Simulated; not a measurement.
**Vibrations at H_i in KAsF6 (R-3)**

Which modes are local to H_i in KAsF6 (R-3), and how do they shift with mass?

Main program and level: unnamed code; plane-wave PAW DFT, PBEsol; finite-displacement force constants among the atoms nearest to a defect, the others at rest.

## Step 1: Set-up

The cell holds 65 atoms: 8 K, 8 As, 48 F and 1 H. Cell: a = 9.871 Å, b = 9.871 Å, c = 9.871 Å, α = 98.2°, β = 98.2°, γ = 98.2°. It derives from KAsF6 (space group R-3). Nearest the centre at fractional (0.442, 0.431, 0.520): As58 at 0.98 Å, H65 at 1.00 Å, F14 at 1.94 Å, F23 at 2.10 Å, F37 at 2.13 Å, F32 at 2.32 Å, F43 at 2.35 Å, F52 at 2.75 Å. The cell carries charge −1.

The cell's shortest repeat is 9.9 Å.

## Step 2: Vibrational modes, charge −1

Displacing only the atoms next to the defect is far cheaper than the whole cell and serves for modes that stay there; each atom costs up to six self-consistent solves.

The 5 atoms nearest to the defect's starting centre are displaced in turn, the others stay at rest.

Input file phon.qm1/input.yaml:

```yaml
crystal:
  lattice:
    - [7.45954646, 4.30677116, 4.82164647]
    - [-7.45954646, 4.30677116, 4.82164647]
    - [0.0, -8.61354232, 4.82164647]
  atoms:
    - { symbol: K, position: [0.27082817871, 0.27301982395, 0.25837655822] }
    - { symbol: As, position: [-0.00209347294, 0.00220764081, 0.00614314735] }
    - { symbol: F, position: [0.14532873736, 0.46305619278, 0.10592143086] }
    - { symbol: F, position: [0.07780845736, 0.12431128585, 0.42504870033] }
    - { symbol: F, position: [0.05646340773, 0.40227532645, 0.3643918822] }
    - { symbol: F, position: [0.39080234437, 0.35799846755, 0.02735240982] }
    - { symbol: F, position: [0.36677938862, 0.04687963309, 0.39117124] }
    - { symbol: F, position: [0.45654902996, 0.11158961528, 0.13927106214] }
    - { symbol: K, position: [0.22365457332, 0.23176037927, 0.77351605534] }
    - { symbol: As, position: [-0.01269197892, -0.00889981211, 0.48913134459] }
    - { symbol: F, position: [0.14904018317, 0.47399981744, 0.61808294517] }
    - { symbol: F, position: [0.11404041566, 0.14906962709, 0.98697752192] }
    - { symbol: F, position: [0.03118398832, 0.38741999815, 0.85910254805] }
    - { symbol: F, position: [0.3045243682, 0.28088831207, 0.54805743324] }
    - { symbol: F, position: [0.36327245203, 0.0420962646, 0.88677922317] }
    - { symbol: F, position: [0.47792057626, 0.11325054126, 0.64308429929] }
    - { symbol: K, position: [0.25805405291, 0.74030960696, 0.26010166887] }
    - { symbol: As, position: [0.00213028297, 0.50235207955, 0.00154406452] }
    - { symbol: F, position: [0.12959288955, 0.96079569421, 0.12322613306] }
    - { symbol: F, position: [0.11910608942, 0.65176195278, 0.47071079778] }
    - { symbol: F, position: [0.0194845095, 0.86885676838, 0.35542424452] }
    - { symbol: F, position: [0.38911741897, 0.86233143696, 0.03206693679] }
    - { symbol: F, position: [0.36334788174, 0.55099024358, 0.37769857604] }
    - { symbol: F, position: [0.46058908571, 0.60911203737, 0.12638465175] }
    - { symbol: K, position: [0.27870400538, 0.74579697155, 0.74005966459] }
    - { symbol: As, position: [0.01048316551, 0.50730322623, 0.5029376792] }
    - { symbol: F, position: [0.13896574891, 0.97283242632, 0.59657143293] }
    - { symbol: F, position: [0.11156091002, 0.6383478464, 0.95714317818] }
    - { symbol: F, position: [0.05163638167, 0.90338797746, 0.86807350829] }
    - { symbol: F, position: [0.38662600443, 0.86774591498, 0.53586804386] }
    - { symbol: F, position: [0.35600596047, 0.5324822226, 0.8774779215] }
    - { symbol: F, position: [0.48947177569, 0.65298695606, 0.64768951699] }
    - { symbol: K, position: [0.74129986025, 0.26166451074, 0.2580154439] }
    - { symbol: As, position: [0.50135661901, 0.00488664732, 0.00116095808] }
    - { symbol: F, position: [0.64071211815, 0.46337891224, 0.09636315161] }
    - { symbol: F, position: [0.61862277987, 0.13908422846, 0.46030381596] }
    - { symbol: F, position: [0.54972721893, 0.38610175595, 0.3501991681] }
    - { symbol: F, position: [0.89357882611, 0.36533473264, 0.04585631722] }
    - { symbol: F, position: [0.83423556723, 0.00876307305, 0.38373653379] }
    - { symbol: F, position: [0.94450015356, 0.10357612007, 0.14168920512] }
    - { symbol: K, position: [0.74755285794, 0.27418636837, 0.73310446523] }
    - { symbol: As, position: [0.5041593222, 0.0017737912, 0.49830380872] }
    - { symbol: F, position: [0.67741184932, 0.48536251676, 0.61961313759] }
    - { symbol: F, position: [0.61229010145, 0.14769578256, 0.96988760229] }
    - { symbol: F, position: [0.53538787804, 0.38780486233, 0.847133015] }
    - { symbol: F, position: [0.9031200089, 0.36154408264, 0.53408450299] }
    - { symbol: F, position: [0.86850562716, 0.04510457168, 0.88681375703] }
    - { symbol: F, position: [0.95431926495, 0.11136708446, 0.62509411902] }
    - { symbol: K, position: [0.73905413653, 0.73756654172, 0.2511268334] }
    - { symbol: As, position: [0.49876656344, 0.49877631691, -0.01293997355] }
    - { symbol: F, position: [0.63778985177, 0.96645110115, 0.11498373811] }
    - { symbol: F, position: [0.62011102101, 0.64116046307, 0.4506993027] }
    - { symbol: F, position: [0.53299259705, 0.88927641338, 0.35487970093] }
    - { symbol: F, position: [0.88305349881, 0.8563288785, 0.02535498046] }
    - { symbol: F, position: [0.87185374893, 0.54151013493, 0.38841532658] }
    - { symbol: F, position: [0.97227410093, 0.61589759911, 0.14324251397] }
    - { symbol: K, position: [0.75177946414, 0.74819476539, 0.7420252617] }
    - { symbol: As, position: [0.51071527875, 0.50761662105, 0.50544170668] }
    - { symbol: F, position: [0.64251221219, 0.95535210806, 0.6025576397] }
    - { symbol: F, position: [0.60639895922, 0.63964152244, 0.9486842561] }
    - { symbol: F, position: [0.5451538123, 0.89891972802, 0.86231499073] }
    - { symbol: F, position: [0.89293834314, 0.85570084289, 0.55050784184] }
    - { symbol: F, position: [0.85973793783, 0.54061646702, 0.8958836004] }
    - { symbol: F, position: [0.96602052939, 0.61275108278, 0.64165223797] }
    - { symbol: H, position: [0.38002404016, 0.35991592664, 0.55509839644] }
  host:
    repeats: [2, 2, 2]
    atoms:
      - { symbol: K, position: [0.5, 0.5, 0.5] }
      - { symbol: As, position: [0.0, 0.0, 0.0] }
      # ... 6 more atoms of the perfect host
total_charge: -1
basis:
  ecutwfc: 420
  xc_grid: 2
hamiltonian:
  xc: pbesol
kpoints:
  mp_grid: { grid: [1, 1, 1] }
scf:
  occupations: { method: fermi_dirac, width: 0.01 }
  max_iter: 80
output: {}
checkpoint:
  read: "../qm1.relax_smeared.run"
  write: "../phon.qm1.run"
  compress: false
  write_wavefunctions: false
  write_every: 100000
phonons:
  supercell: [1, 1, 1]
  displaced_sites: [13, 22, 36, 57, 64]
```

Command:

```sh
> dft run input.yaml --threads 4 --pin off --max-ram 7536MiB --backend cpu --events-out ev --progress --plain --runs-dir out
```

Numbers of over 12 decimals in the logs are rounded to 6 here.

What it wrote:

```text
[... repeated set-up lines and file paths are left out, and long positions are rounded to six places ...]
Engine: dft, aarch64-unknown-linux-gnu
Pseudopotentials: kind: paw
Pseudopotential: K, paw, valence charge 9, recommended cutoff 420 eV (normal), K.paw
Pseudopotential: As, paw, valence charge 15, recommended cutoff 420 eV (normal), As.paw
Pseudopotential: F, paw, valence charge 7, recommended cutoff 420 eV (normal), F.paw
Pseudopotential: H, paw, valence charge 1, recommended cutoff 420 eV (normal), H.paw
Functional definition: PBEsol
  exchange = pbesol_x
  correlation = pbesol_c
Crystal: 65 atoms, lattice volume = 929.417 Å³
Basis set: ecut = 420 eV, 18215 PW (Γ), exchange–correlation on 144×144×144 points (8 copies of the dense FFT grid, shifted against one another)
Bands: 330, of which v1, the nominal top of the filled ones, is band 265 counted from 1 (264 counted from 0)
Symmetry: 1 space group operations
k-points: 1
Non-local potential: K, projectors of the file, l = 0: 3, l = 1: 2, l = 2: 2
Non-local potential: As, projectors of the file, l = 0: 2, l = 1: 2, l = 2: 3, l = 3: 1
Non-local potential: F, projectors of the file, l = 0: 2, l = 1: 2, l = 2: 1
Non-local potential: H, projectors of the file, l = 0: 2, l = 1: 1
PAW form: soft (Blöchl's): semilocal exchange-correlation on the pseudo side does not see the compensation charge
PAW frozen core: K, regenerated for the run's functional, and the local potential with it (the file was generated under x = pbe(κ = 0.804, μ = 0.219515), c = pbe(β = 0.066725))
PAW frozen core: As, regenerated for the run's functional, and the local potential with it (the file was generated under x = pbe(κ = 0.804, μ = 0.219515), c = pbe(β = 0.066725))
PAW frozen core: F, regenerated for the run's functional, and the local potential with it (the file was generated under x = pbe(κ = 0.804, μ = 0.219515), c = pbe(β = 0.066725))
PAW one-centre angular grid: K, 110 points (default); XC on 64 Gauss nodes
PAW one-centre angular grid: As, 590 points (default); XC on 64 Gauss nodes
PAW one-centre angular grid: F, 110 points (default); XC on 64 Gauss nodes
PAW one-centre angular grid: H, 110 points (default); XC on 64 Gauss nodes
Initial density: read from a saved state, or passed on in memory by an earlier SCF of this step, an earlier step, the calling program or the single point that the run made first
Stability of the state it starts from, as read at its close in the unpolarized treatment: not read negative (Ritz values of 1 − χ₀K, real part plus size of imaginary part, from 1.0 to 1.2, by its mixing steps under no symmetry)
Initial wavefunctions: those read from a saved state, or passed on in memory by an earlier step or the calling program
Functional: x = pbesol(κ = 0.804, μ = 0.123457), c = pbesol(β = 0.046)
iter 1 solved again at ethr=2.09e-12 eV; its pass at ethr=3.10e-3 eV (dr2=1.11e-8 eV) is discarded
SCF iter   1: F=—  HF=-89087.500160 eV  |F-HF|=—  |Δ(HF+E_count)|=         —  Δρ=1.13e-6  dr2=1.11e-8  ethr=2.09e-12  ⟨swp⟩=3.0  Hψ=1146  notcnv=0
preconditioner: auto → Resta (q_TF=auto, 2.484 Å⁻¹)  ε∞=2.9  [insulator: Δε(μ)=2.523 eV  Ē_g=18.617 eV  σ=0.010 eV  W_gap=1.00  n_scr=230 (ndim 8)  ℏωp=25.8 eV  f_vac=0.199  D(μ)=0.00/eV (n_scr^D=0)  ε∞_Penn≈2.9]
SCF iter   2: F=—  HF=-89087.500160 eV  |F-HF|=—  |Δ(HF+E_count)|=   4.10e-9  Δρ=5.54e-7  dr2=4.35e-9  ethr=2.09e-12  ⟨swp⟩=2.0  Hψ=516  notcnv=0
SCF iter   3: F=—  HF=-89087.500160 eV  |F-HF|=—  |Δ(HF+E_count)|=   3.46e-9  Δρ=4.57e-7  dr2=1.70e-9  ethr=1.00e-12  ⟨swp⟩=2.0  Hψ=518  notcnv=0
SCF iter   4: F=-89087.500160 eV  HF=-89087.500160 eV  |F-HF|=2.91e-11  |Δ(HF+E_count)|=  5.97e-10  Δρ=7.97e-8  dr2=3.55e-11  ethr=1.00e-12  ⟨swp⟩=4.0  Hψ=1324  notcnv=0
SCF 1 converged in 4 iterations: F = -89087.500160 eV  dr2 = 3.55e-11
[...]
SCF 2 converged in 9 iterations: F = -89087.500155 eV  dr2 = 7.00e-13
[...]
SCF 7 converged in 5 iterations: F = -89087.500085 eV  dr2 = 2.93e-12
[...]
SCF 8 converged in 9 iterations: F = -89087.500139 eV  dr2 = 2.12e-12
[...]
SCF 9 converged in 5 iterations: F = -89087.500136 eV  dr2 = 3.12e-12
[...]
SCF 10 converged in 9 iterations: F = -89087.500151 eV  dr2 = 9.77e-13
[...]
SCF 11 converged in 5 iterations: F = -89087.500147 eV  dr2 = 2.91e-12
[...]
SCF 12 converged in 9 iterations: F = -89087.500150 eV  dr2 = 1.40e-12
[...]
SCF 13 converged in 5 iterations: F = -89087.500145 eV  dr2 = 2.49e-12
[...]
SCF 14 converged in 8 iterations: F = -89087.500155 eV  dr2 = 4.53e-12
[...]
SCF 27 converged in 5 iterations: F = -89087.500140 eV  dr2 = 2.97e-12
[...]
SCF 28 converged in 9 iterations: F = -89087.500148 eV  dr2 = 1.40e-12
[...]
SCF 29 converged in 5 iterations: F = -89087.500143 eV  dr2 = 2.60e-12
[...]
SCF 30 converged in 9 iterations: F = -89087.500149 eV  dr2 = 1.57e-12
[...]
SCF 31 converged in 5 iterations: F = -89087.500145 eV  dr2 = 2.79e-12
SCF converged after 4 iterations
Free energy (F): -89087.500160 eV
Harris-Foulkes:  -89087.500160 eV  (|F-HF|=2.91e-11)
Internal energy: -89087.500160 eV  (E = F + TS)
E sigma→0 (E₀):  -89087.500160 eV
Fermi energy:    4.607384 eV
--- Per-component energies (eV) ---
  E_band       = -5935.395805
  E_kinetic    = 12772.795794
  E_local      = -58501.777298  (includes V_loc(G=0)·N_el)
  E_nonlocal   = -1630.309765
  E_hartree    = 24943.627740
  E_xc         = -5461.551603
  E_vxc        = -6800.894142  (∫ρ·V_xc dr)
  E_paw        = -29805.846004  (= ΣΔE_a)
  E_vpaw       = -1662.562504  (= ΣTr[D̂ρ^β])
  E_aug_tail   = 0.096313  (compensation charges beyond the density's cutoff)
  E_ewald      = -31415.167093
  E_core_change = 10.631757  (= ΣΔE_core)
  E_smearing   = -0.000000  (= −TS)
  E_closure    = -0.000000  (closes the sum)
  E_deformation_potential = -11.032869  (in the stress; not in F)
  Σ components = -89087.500160   (vs F -89087.500160, Δ=0.00e0)
--- Forces (eV/Å), atoms counted from 1 ---
  atom   1  K     -0.00017056     0.00022804    -0.00002377
  atom   2  As    -0.00266458    -0.00093359    -0.00346976
  [... 8 atoms left out ...]
  atom  11  F     -0.00047400     0.00039929    -0.00046706
  [... 2 atoms left out ...]
  atom  14  F      0.00030951     0.00220209     0.00222320
  [... 8 atoms left out ...]
  atom  23  F      0.00050675     0.00086001     0.00103177
  [... 8 atoms left out ...]
  atom  32  F      0.00036995     0.00096506    -0.00052715
  [... 4 atoms left out ...]
  atom  37  F      0.00045707     0.00101653     0.00084042
  [... 5 atoms left out ...]
  atom  43  F      0.00106921     0.00040256     0.00043985
  [... 8 atoms left out ...]
  atom  52  F     -0.00004631     0.00235643     0.00261503
  [... 5 atoms left out ...]
  atom  58  As    -0.00232854    -0.00437065    -0.00461531
  [... 6 atoms left out ...]
  atom  65  H     -0.00034557    -0.00224493    -0.00227618
  max |Σ_I F_I| component: 1.06e-5 eV/Å
--- Band table (eV) ---
  k-point 0: bands = ["-34.7519", "-34.7496", "-34.7484", "-34.7458", [... 322 left out ...] "13.3817", "13.4052", "13.4209", "13.4417"]
--- Phonons: 30 displaced members + reference (amplitude 0.0025 Å, Σ member SCF iterations 212) ---
  symmetry images taken by strict's conditions (phonons.symmetry_images: auto; settled by no image being taken that strict refuses)
  force constants formed among 5 of 65 sites (F 13, F 22, F 36, As 57, H 64); the other 60 at rest. The modes move the named sites alone.
  the frequencies, the zero-point energy and the sums are of the block with the acoustic sum rule laid on its rows. Row sums over every site: 3.0e-4 eV/Å² at the most
  transpose residual: 2.7e-4 eV/Å²
  largest component of a force at the reference: 4.6e-3 eV/Å on a named site, 3.5e-3 eV/Å on a site at rest
  frequencies among the named sites at Γ of the cell (cm⁻¹): 118.03 141.56 158.02 160.63 173.31 194.57 235.83 242.60 269.88 348.76 394.28 443.42 619.19 788.07 2896.74
  unstable modes among the named sites: 0
  frequencies as built, with no sum rule (cm⁻¹): 118.03 141.57 158.02 160.62 173.30 194.57 235.84 242.59 269.88 348.76 394.28 443.42 619.19 788.08 2896.73
  zero-point energy: 0.445407 eV/cell   skipped modes (ω ≤ 0): 0
  not written: the harmonic force-constant file, the file of eigenvectors (these modes' are written with the force constants), the density of states and the dispersion, which are of every site
```

The job ended after 3.3 min (4 threads of Arm Neoverse V2, shared host; peak memory 1.3 GiB).

Frequencies (cm⁻¹): 118, 142, 158, 161, 173, 195, 236, 243, 270, 349, 394, 443, 619, 788, 2897.

The highest modes, neighbours within 0.3 cm⁻¹ together, with the atoms that hold the largest share of the mass-weighted motion:

| mode (cm⁻¹) | modes | mostly on | share |
| --- | --- | --- | --- |
| 2897 | 1 | H65 | 0.95 |
| 788 | 1 | H65 | 0.98 |
| 619 | 1 | H65 | 0.97 |
| 443 | 1 | 2 F atoms | 0.67 |
| 394 | 1 | 2 F atoms | 0.74 |
| 349 | 1 | As58 | 0.73 |
| 270 | 1 | 2 F atoms | 0.62 |
| 243 | 1 | F14 | 0.74 |
| 236 | 1 | As58 | 0.54 |
| 195 | 1 | 2 F atoms | 0.82 |
| 173 | 1 | 2 F atoms | 0.84 |
| 161 | 1 | 3 F atoms | 0.71 |

Displacements in the mode at 2897 cm⁻¹, the longest set to 1:

```
atom      x      y      z
 H65  -0.03   0.59   0.81
 F14   0.00  -0.03  -0.04
```

The same force constants with one atom's mass changed (harmonic; one of equivalent atoms and modes; a selection: the three modes with most weight on each atom were tried, and rows pass where the shift fits the atom's share). 0.113 u is the muon, whose zero-point motion makes the harmonic value poor.

| atom | mass (u) | new mass (u) | mode (cm⁻¹) | with the new mass (cm⁻¹) | old over new |
| --- | --- | --- | --- | --- | --- |
| H65 | 1.008 | 0.113 | 2897 | 8430 | 0.344 |
| H65 | 1.008 | 0.113 | 788 | 2334 | 0.338 |
| H65 | 1.008 | 0.113 | 619 | 1823 | 0.340 |
| H65 | 1.008 | 2.014 | 2897 | 2104 | 1.377 |
| H65 | 1.008 | 2.014 | 788 | 562 | 1.401 |
| H65 | 1.008 | 2.014 | 619 | 450 | 1.375 |
| H65 | 1.008 | 3.016 | 2897 | 1763 | 1.643 |
| H65 | 1.008 | 3.016 | 788 | 466 | 1.690 |

## Step 3: What came out

| Property | Result |
| --- | --- |
| atoms displaced | 5 |
| highest modes | 2897, 788, 619, 443 cm⁻¹ |
| highest mode lies on | H65, share 0.95 |

The highest mode among the displaced atoms lies at 2897 cm⁻¹, with a share of 0.95 on H65. More than 3 % above the host's highest zone-centre mode (708 cm⁻¹, from a linear-response run of the host's unit cell, which may be at another functional or a lower cutoff, so it is good to some per cent) lie 2897 cm⁻¹ (H65), 788 cm⁻¹ (H65). A mode above the host's spectrum can't spread into the crystal, and holding atoms can only lower the highest mode, so that one is local unless the host has higher modes off the zone centre. In the relaxed cell the nearest neighbours of H65 are F14 at 0.99 Å, As58 at 1.97 Å and F23 at 2.76 Å. Whether the electrons beyond those of H⁺ bind to the hydrogen or fill the cell's lowest conduction state wasn't tested here; in the second case these are the modes of H⁺ beside free electrons. Deuterium moves the 2897 cm⁻¹ mode to 2104 cm⁻¹, a ratio of 1.377 against √2 = 1.414 for a hydrogen on a fixed wall. These values are harmonic: anharmonicity lowers a free stretch of hydrogen by some per cent, and for hydrogen in a short hydrogen bond or a bridge it is much larger. Limits: harmonic modes at zero temperature, the far atoms held, one cell of 65 atoms sampled at the zone centre, and PBEsol's own bond lengths, which move frequencies by a few per cent.

[Logs are printed without paths, hosts, clocks, repeated set-up lines and the standing remarks that a program may print on its own settings, such as how far it seeks lower states.]

[Hosts, paths, dates, database ids (printed as entryN), source tags and the programs' standing remarks are cut or masked in the printed files.]

[For some hosts the program warned that the k-mesh of the response run may be too coarse for force constants and the static dielectric constant; such warnings are not shown here.]
